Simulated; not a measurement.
# Tc of YbP (Fm-3m) from its phonons

What Tc do the phonons of YbP (Fm-3m) give, and how does it depend on μ*? The cell shown first is a relaxed one, from steps not shown here.

Main program and level: unnamed code; DFT PBEsol, scalar-relativistic, plane waves, PAW.

### 1. The cell after earlier relaxation steps

Symmetry: Fm-3m, No. 225, cubic system. The conventional cell has a = 5.516 Å, b = 5.516 Å, c = 5.516 Å, α = 90.00°, β = 90.00°, γ = 90.00°. Nearest to Yb lie 6 P at 2.76 Å. P has 6 Yb at 2.76 Å nearest. Farther neighbours are not listed.

### 2. Coupling and resistivity: q 2×2×2, k 8×8×8, scattering 12×12×12

The run that gives the couplings also evaluates McMillan's and Allen and Dynes's formulas and, where asked, the Eliashberg equations, over a range of μ*.

File input.yaml:

```yaml
crystal:
  lattice:
    - [0.0, 2.7580056337, 2.7580056337]
    - [2.7580056337, 0.0, 2.7580056337]
    - [2.7580056337, 2.7580056337, 0.0]
  atoms:
    - { symbol: Yb, position: [0.5, 0.5, 0.5] }
    - { symbol: P, position: [0.0, 0.0, 0.0] }
kpoints:
  mp_grid: { grid: [8, 8, 8] }
hamiltonian:
  xc: pbesol
scf:
  occupations: { method: methfessel_paxton, width: 0.2 }
output:
  eigenvalues: true
phonons:
  method: dfpt
  qmesh: [2, 2, 2]
  temperatures: { t_max: 1000, t_step: 50 }
  qpath:
    path:
      - [[0.0, 0.0, 0.0], [0.5, 0.0, 0.5], [0.625, 0.25, 0.625]]
      - [[0.375, 0.375, 0.75], [0.0, 0.0, 0.0], [0.5, 0.5, 0.5], [0.5, 0.25, 0.75], [0.5, 0.0, 0.5]]
    npoints: 10
  electrical_resistivity:
    mesh: [12, 12, 12]
    temperatures: [20.0, 50.0, 80.0, 100.0, 150.0, 200.0, 273.0, 300.0, 400.0, 500.0, 600.0, 800.0]
  superconductivity: { mesh: [12, 12, 12] }
```

Started as:

```console
$ dft run input.yaml --threads 4 --pin off --max-ram 10240MiB --backend cpu --events-out ev --progress --plain --runs-dir out
```

Numbers of over 12 decimals in the logs are rounded to 6 here.

Output:

```text
Engine: dft, aarch64-unknown-linux-gnu
Pseudopotentials: kind: paw
Pseudopotential: Yb, paw, valence charge 24, recommended cutoff 420 eV (normal), Yb.paw
Pseudopotential: P, paw, valence charge 5, recommended cutoff 420 eV (normal), P.paw
Functional definition: PBEsol
  exchange = pbesol_x
  correlation = pbesol_c
Crystal: 2 atoms, lattice volume = 41.958 Å³
Basis set: ecut = 420 eV, 869 PW (Γ), exchange–correlation on 54×54×54 points (8 copies of the dense FFT grid, shifted against one another)
Bands: 19, of which v1, the nominal top of the filled ones, is band 15 counted from 1 (14 counted from 0)
Symmetry: 48 space group operations
k-points: 29 of 512
Non-local potential: Yb, projectors of the file, l = 0: 3, l = 1: 2, l = 2: 2, l = 3: 3
Non-local potential: P, projectors of the file, l = 0: 2, l = 1: 2, l = 2: 2
PAW form: soft (Blöchl's): semilocal exchange-correlation on the pseudo side does not see the compensation charge
PAW frozen core: Yb, regenerated for the run's functional, and the local potential with it (the file was generated under x = pbe(κ = 0.804, μ = 0.219515), c = pbe(β = 0.066725))
PAW frozen core: P, regenerated for the run's functional, and the local potential with it (the file was generated under x = pbe(κ = 0.804, μ = 0.219515), c = pbe(β = 0.066725))
PAW one-centre angular grid: Yb, 590 points (default); XC on 64 Gauss nodes
PAW one-centre angular grid: P, 110 points (default); XC on 64 Gauss nodes
Initial density: superposition of atomic densities (chi_scale 0.1, normalization cell)
Initial wavefunctions: pseudopotential atomic-orbital guess
Functional: x = pbesol(κ = 0.804, μ = 0.123457), c = pbesol(β = 0.046)
SCF iter   1: F=—  HF=-14420.434209 eV  |F-HF|=—  |Δ(HF+E_count)|=         —  Δρ=1.75e-1  dr2=1.25e1  ethr=3.10e-3  ⟨swp⟩=5.3  Hψ=2692  notcnv=0
preconditioner: auto → Kerker (q_TF=auto, 2.565 Å⁻¹)  [metal: Δε(μ)=0.024 eV  Ē_g=10.307 eV  σ=0.200 eV  W_gap=0.10  n_scr=14 (ndim 8)  ℏωp=29.8 eV  f_vac=0.000  D(μ)=19.55/eV (n_scr^D=536)]
SCF iter   2: F=—  HF=-14419.343809 eV  |F-HF|=—  |Δ(HF+E_count)|=    1.09e0  S|Δr|=    0.00e0  Δρ=8.50e-2  dr2=3.26e0  ethr=3.10e-3  ⟨swp⟩=2.9  Hψ=1180  notcnv=0
SCF iter   3: F=—  HF=-14419.016282 eV  |F-HF|=—  |Δ(HF+E_count)|=   3.28e-1  S|Δr|=    0.00e0  Δρ=9.81e-3  dr2=2.03e-2  ethr=3.10e-3  ⟨swp⟩=3.0  Hψ=1028  notcnv=0
SCF iter   4: F=—  HF=-14419.017745 eV  |F-HF|=—  |Δ(HF+E_count)|=   1.46e-3  S|Δr|=    0.00e0  Δρ=4.40e-3  dr2=1.18e-2  ethr=6.99e-5  ⟨swp⟩=2.3  Hψ=1258  notcnv=0
SCF iter   5: F=—  HF=-14419.020066 eV  |F-HF|=—  |Δ(HF+E_count)|=   2.32e-3  S|Δr|=    0.00e0  Δρ=2.24e-3  dr2=1.47e-3  ethr=4.07e-5  ⟨swp⟩=1.0  Hψ=563  notcnv=0
SCF iter   6: F=—  HF=-14419.020155 eV  |F-HF|=—  |Δ(HF+E_count)|=   8.90e-5  S|Δr|=    0.00e0  Δρ=3.70e-3  dr2=6.09e-3  ethr=5.07e-6  ⟨swp⟩=2.1  Hψ=932  notcnv=0
SCF iter   7: F=—  HF=-14419.019565 eV  |F-HF|=—  |Δ(HF+E_count)|=   5.90e-4  S|Δr|=    0.00e0  Δρ=6.52e-4  dr2=2.10e-4  ethr=5.07e-6  ⟨swp⟩=2.4  Hψ=840  notcnv=0
SCF iter   8: F=—  HF=-14419.019538 eV  |F-HF|=—  |Δ(HF+E_count)|=   2.67e-5  S|Δr|=    0.00e0  Δρ=8.02e-5  dr2=2.28e-6  ethr=7.23e-7  ⟨swp⟩=2.4  Hψ=874  notcnv=0
SCF iter   9: F=—  HF=-14419.019538 eV  |F-HF|=—  |Δ(HF+E_count)|=   6.19e-7  S|Δr|=    0.00e0  Δρ=5.50e-5  dr2=1.08e-6  ethr=7.86e-9  ⟨swp⟩=2.2  Hψ=952  notcnv=0
SCF iter  10: F=—  HF=-14419.019538 eV  |F-HF|=—  |Δ(HF+E_count)|=   6.72e-8  S|Δr|=    0.00e0  Δρ=1.53e-5  dr2=8.92e-8  ethr=3.73e-9  ⟨swp⟩=1.0  Hψ=550  notcnv=0
[...]
SCF 1 converged in 13 iterations: F = -14419.019538 eV  dr2 = 2.33e-12
  greatest PAW one-centre occupation: 0.997 electrons in one spin orbital (limit 2), on the Yb atom at site 0 (counted from 0), in its partial waves of l = 0
phonons: the bands overlap, so this run is a metal and interpolates without the dipole-dipole term. If the crystal is really an insulator or semiconductor, its LO-TO splitting is missing
NSCF: frozen V_eff on 29 k-points
WARN: eigensolver did not converge in 3 slots of this pass, the one above among them; of largest residual over every band (k=23): 1 band(s) unlocked (lowest unlocked band 18, counted from 0; max residual 2.86e-3 eV among the unlocked bands, 2.86e-3 eV over every band); of lowest unlocked band (k=23): band 18
NSCF: frozen V_eff on 59 k-points
DFPT response loops at q = (0, 0, 0) (fractional): preconditioner auto → Kerker (q_TF=auto, 2.565 Å⁻¹) (partly filled bands, converged f_vac=0.000); β = 1.00, the filter's whole step (`scf.mixing.beta` (0.50) is not read by the response loops under this deck's `scf.mixing.preconditioner`; to damp them name `kerker` or `kerker_dos`, under which they read `scf.mixing.beta`, and type it under 1.00, their step now; both keys bind the ground state too); Broyden in place of MSR1
NSCF: frozen V_eff on 300 k-points
DFPT response loops at q = (0, 0, -0.5) (fractional): mixed as the last ones told, above
NSCF: frozen V_eff on 190 k-points
DFPT response loops at q = (0, -0.5, -0.5) (fractional): mixed as the last ones told, above
[...]
SCF iter   4: F=—  HF=-14419.017745 eV  |F-HF|=—  |Δ(HF+E_count)|=   1.46e-3  S|Δr|=    0.00e0  Δρ=4.40e-3  dr2=1.18e-2  ethr=6.99e-5  ⟨swp⟩=2.3  Hψ=1258  notcnv=0
SCF iter   5: F=—  HF=-14419.020066 eV  |F-HF|=—  |Δ(HF+E_count)|=   2.32e-3  S|Δr|=    0.00e0  Δρ=2.24e-3  dr2=1.47e-3  ethr=4.07e-5  ⟨swp⟩=1.0  Hψ=563  notcnv=0
SCF iter   6: F=—  HF=-14419.020155 eV  |F-HF|=—  |Δ(HF+E_count)|=   8.90e-5  S|Δr|=    0.00e0  Δρ=3.70e-3  dr2=6.09e-3  ethr=5.07e-6  ⟨swp⟩=2.1  Hψ=932  notcnv=0
SCF iter   7: F=—  HF=-14419.019565 eV  |F-HF|=—  |Δ(HF+E_count)|=   5.90e-4  S|Δr|=    0.00e0  Δρ=6.52e-4  dr2=2.10e-4  ethr=5.07e-6  ⟨swp⟩=2.4  Hψ=840  notcnv=0
SCF iter   8: F=—  HF=-14419.019538 eV  |F-HF|=—  |Δ(HF+E_count)|=   2.67e-5  S|Δr|=    0.00e0  Δρ=8.02e-5  dr2=2.28e-6  ethr=7.23e-7  ⟨swp⟩=2.4  Hψ=874  notcnv=0
SCF iter   9: F=—  HF=-14419.019538 eV  |F-HF|=—  |Δ(HF+E_count)|=   6.19e-7  S|Δr|=    0.00e0  Δρ=5.50e-5  dr2=1.08e-6  ethr=7.86e-9  ⟨swp⟩=2.2  Hψ=952  notcnv=0
SCF iter  10: F=—  HF=-14419.019538 eV  |F-HF|=—  |Δ(HF+E_count)|=   6.72e-8  S|Δr|=    0.00e0  Δρ=1.53e-5  dr2=8.92e-8  ethr=3.73e-9  ⟨swp⟩=1.0  Hψ=550  notcnv=0
SCF iter  11: F=—  HF=-14419.019538 eV  |F-HF|=—  |Δ(HF+E_count)|=   1.28e-8  S|Δr|=    0.00e0  Δρ=2.99e-6  dr2=4.63e-9  ethr=3.08e-10  ⟨swp⟩=2.4  Hψ=862  notcnv=0
SCF iter  12: F=—  HF=-14419.019538 eV  |F-HF|=—  |Δ(HF+E_count)|=  4.75e-10  S|Δr|=    0.00e0  Δρ=7.07e-7  dr2=1.53e-10  ethr=1.60e-11  ⟨swp⟩=2.5  Hψ=938  notcnv=0
[...]
300.00      9.6468e0              no      9.6468e0      9.6468e0      9.6468e0        1.0818e1          9.5721e0
    400.00      1.3421e1              no      1.3421e1      1.3421e1      1.3421e1        1.5033e1          1.3302e1
    500.00      1.7203e1              no      1.7203e1      1.7203e1      1.7203e1        1.9263e1          1.7030e1
    600.00      2.1049e1              no      2.1049e1      2.1049e1      2.1049e1        2.3556e1          2.0810e1
    800.00      2.9075e1              no      2.9075e1      2.9075e1      2.9074e1        3.2478e1          2.8663e1
  mean free path at 20 K (of a tensor a third of its trace): 7578 nm by what each carries, 6538 by the Fermi surface alone
  Hall coefficient in a weak field at 20 K (a third of the trace): 2.276e-10 m³/C (as a tensor it moves by 1.0 % between the two finest meshes); by each state's relaxation time: 2.467e-10 m³/C; by a constant relaxation time: 2.112e-10 m³/C
  mean free path at 50 K (of a tensor a third of its trace): 311 nm by what each carries, 260 by the Fermi surface alone
  Hall coefficient in a weak field at 50 K (a third of the trace): 2.417e-10 m³/C (as a tensor it moves by 1.8 % between the two finest meshes); by each state's relaxation time: 2.437e-10 m³/C; by a constant relaxation time: 2.110e-10 m³/C
  mean free path at 80 K (of a tensor a third of its trace): 92.4 nm by what each carries, 79.9 by the Fermi surface alone
  Hall coefficient in a weak field at 80 K (a third of the trace): 2.303e-10 m³/C (as a tensor it moves by 3.1 % between the two finest meshes); by each state's relaxation time: 2.295e-10 m³/C; by a constant relaxation time: 2.113e-10 m³/C
  mean free path at 100 K (of a tensor a third of its trace): 55.4 nm by what each carries, 48.7 by the Fermi surface alone
  Hall coefficient in a weak field at 100 K (a third of the trace): 2.242e-10 m³/C (as a tensor it moves by 3.3 % between the two finest meshes); by each state's relaxation time: 2.220e-10 m³/C; by a constant relaxation time: 2.117e-10 m³/C
  mean free path at 150 K (of a tensor a third of its trace): 25.2 nm by what each carries, 22.9 by the Fermi surface alone
  Hall coefficient in a weak field at 150 K (a third of the trace): 2.140e-10 m³/C (as a tensor it moves by 3.1 % between the two finest meshes); by each state's relaxation time: 2.103e-10 m³/C; by a constant relaxation time: 2.132e-10 m³/C
  mean free path at 200 K (of a tensor a third of its trace): 16.1 nm by what each carries, 14.9 by the Fermi surface alone
  Hall coefficient in a weak field at 200 K (a third of the trace): 2.101e-10 m³/C (as a tensor it moves by 2.6 % between the two finest meshes); by each state's relaxation time: 2.059e-10 m³/C; by a constant relaxation time: 2.152e-10 m³/C
  mean free path at 273 K (of a tensor a third of its trace): 10.7 nm by what each carries, 9.99 by the Fermi surface alone
  Hall coefficient in a weak field at 273 K (a third of the trace): 2.099e-10 m³/C (as a tensor it moves by 1.7 % between the two finest meshes); by each state's relaxation time: 2.055e-10 m³/C; by a constant relaxation time: 2.194e-10 m³/C
  mean free path at 300 K (of a tensor a third of its trace): 9.60 nm by what each carries, 8.92 by the Fermi surface alone
  Hall coefficient in a weak field at 300 K (a third of the trace): 2.106e-10 m³/C (as a tensor it moves by 1.2 % between the two finest meshes); by each state's relaxation time: 2.063e-10 m³/C; by a constant relaxation time: 2.213e-10 m³/C
  mean free path at 400 K (of a tensor a third of its trace): 6.97 nm by what each carries, 6.41 by the Fermi surface alone
  Hall coefficient in a weak field at 400 K (a third of the trace): 2.160e-10 m³/C (as a tensor it moves by 0.5 % between the two finest meshes); by each state's relaxation time: 2.117e-10 m³/C; by a constant relaxation time: 2.302e-10 m³/C
  mean free path at 500 K (of a tensor a third of its trace): 5.54 nm by what each carries, 5.00 by the Fermi surface alone
  Hall coefficient in a weak field at 500 K (a third of the trace): 2.249e-10 m³/C (as a tensor it moves by 2.2 % between the two finest meshes); by each state's relaxation time: 2.208e-10 m³/C; by a constant relaxation time: 2.423e-10 m³/C
  mean free path at 600 K (of a tensor a third of its trace): 4.66 nm by what each carries, 4.09 by the Fermi surface alone
  Hall coefficient in a weak field at 600 K (a third of the trace): 2.370e-10 m³/C (as a tensor it moves by 3.7 % between the two finest meshes); by each state's relaxation time: 2.331e-10 m³/C; by a constant relaxation time: 2.574e-10 m³/C
  mean free path at 800 K (of a tensor a third of its trace): 3.63 nm by what each carries, 2.96 by the Fermi surface alone
  Hall coefficient in a weak field at 800 K (a third of the trace): 2.700e-10 m³/C (as a tensor it moves by 5.4 % between the two finest meshes); by each state's relaxation time: 2.666e-10 m³/C; by a constant relaxation time: 2.947e-10 m³/C
  the resistivity times a path that all electrons share, by the Fermi surface of the deck's mesh alone (a third of the trace): 8.605e-16 Ω·m²
  not converged in the mesh (λ; λ_tr; the resistivity at 20 K by 16.39 %; the resistivity at 50 K by 18.02 %; the resistivity at 80 K by 18.16 %; the resistivity at 100 K by 18.00 %; the resistivity at 150 K by 17.81 %; the resistivity at 200 K by 17.75 %; the resistivity at 273 K by 17.75 %; the resistivity at 300 K by 17.77 %; the resistivity at 400 K by 17.86 %; the resistivity at 500 K by 18.04 %; the resistivity [...]
  vibrations of 8 cells: unjudged by the run; compare a larger repeat
  the changes of the potential over all sites missed a rigid shift's by 0.00 % (the site terms' by 0.02 %)
--- Superconductivity: potentials and phonons of a 2×2×2 supercell ---
           mesh         λ    ħω_log (meV)  μ* declared at (meV)
       12×12×12    0.1447          20.276               24.981
          6×6×6    0.1159          20.131               24.746
          3×3×3    0.1186          20.916               25.091
  λ by the species' shares of the modes' patterns: Yb 0.0578, P 0.0869
  with the Fermi level up to 33.3 meV (the hardest mode) off, states and modes as they are: density of states 1.4374 to 1.8308 /eV of one spin and cell, λ 0.1380 to 0.1473
  transition temperature on the deck's mesh (K), isotropic and anisotropic, restricted to the Fermi surface (FSR) and over the full bandwidth (FBW), and the last with the density of states resolved in a narrower window:
        μ*   McMillan   Allen–Dynes      iso. FSR      iso. FBW    aniso. FSR    aniso. FBW  narrow window
      0.08      0.000         0.000    none_found    none_found    none_found    none_found     none_found
      0.10      0.000         0.000    none_found    none_found    none_found    none_found     none_found
      0.12      0.000         0.000    none_found    none_found    none_found    none_found     none_found
      0.13      0.000         0.000    none_found    none_found    none_found    none_found     none_found
      0.14          -             -    none_found    none_found    none_found    none_found     none_found
      0.16          -             -    none_found    none_found    none_found    none_found     none_found
      0.20          -             -    none_found    none_found    none_found    none_found     none_found
  none_found: no transition down to 0.1 K
  isotope coefficients −∂ln Tc/∂ln M under μ* = 0.13, the force constants as they are, of the isotropic transitions restricted to the Fermi surface and over the full bandwidth: Yb - and -, P - and -
  not converged in the mesh (λ): between neighbouring meshes, the two finest first, λ moves by 19.89 % and 2.28 % and the anisotropic transition temperature over the full bandwidth at μ* = 0.13 by nothing (neither mesh has one) and nothing (neither mesh has one); converged means that the two finest part by at most 2.00 % and 5.00 %
  vibrations of 8 cells: unjudged by the run; compare a larger repeat
  the changes of the potential over all sites missed a rigid shift's by 0.00 % (the site terms' by 0.02 %)
[key lines of the parts left out:]
SCF converged after 13 iterations
Free energy (F): -14419.019538 eV
Fermi energy:    11.559682 eV
```

It took 1.9 min on 4 threads of Arm Neoverse V1, shared host; peak memory 1.9 GiB; 6.7 min of CPU time.

Numbers from this step:

```yaml
volume_per_atom: 20.98 Å³
metallic_on_mesh: yes
gap_on_the_k_mesh: 0 eV
zero_point_energy: 0.06370 eV/cell
share_of_imaginary_modes_in_the_plain_interpolation_between_solved_wavevectors: 0
highest_frequency_solved_or_plainly_interpolated: 268.8 cm⁻¹
debye_temperature_second_moment: 350 K
resistivity_at_300_k: 9.647 μΩ cm
coupling_constant_lambda: 0.1447
density_of_states_at_the_fermi_level: 1.61 states/eV a spin and cell
log_mean_phonon_energy_omega_log: 20.28 meV
transport_coupling_constant_lambda_tr: 0.1713, 0.1713, 0.1713 (xx, yy, zz)
drude_plasma_energy: 4.22, 4.22, 4.22 eV (xx, yy, zz)
resistivity_times_mean_free_path: 8.605, 8.605, 8.605 × 10⁻¹⁶ Ω m² (xx, yy, zz)
second_moment_phonon_energy_omega: 24.98 meV
coupling_lambda_by_branch: 0.0216, 0.0184, 0.0165, 0.038, 0.0281, 0.0221 (branches by rank of frequency)
```

An empty cell: under 1 mK by a formula, or no transition down to the floor of the Eliashberg search. Transition temperatures:

```
  μ*  McMillan Tc (K)  Allen–Dynes Tc (K)
0.08                -                   -
 0.1                -                   -
0.12                -                   -
0.13                -                   -
0.14                -                   -
0.16                -                   -
 0.2                -                   -
```

[end of part 1 of 2]

[Logs are printed without paths, hosts, clocks, repeated set-up lines and the standing remarks that a program may print on its own settings, such as how far it seeks lower states.]

[Hosts, paths, dates, database ids (printed as entryN), source tags and the programs' standing remarks are cut or masked in the printed files.]
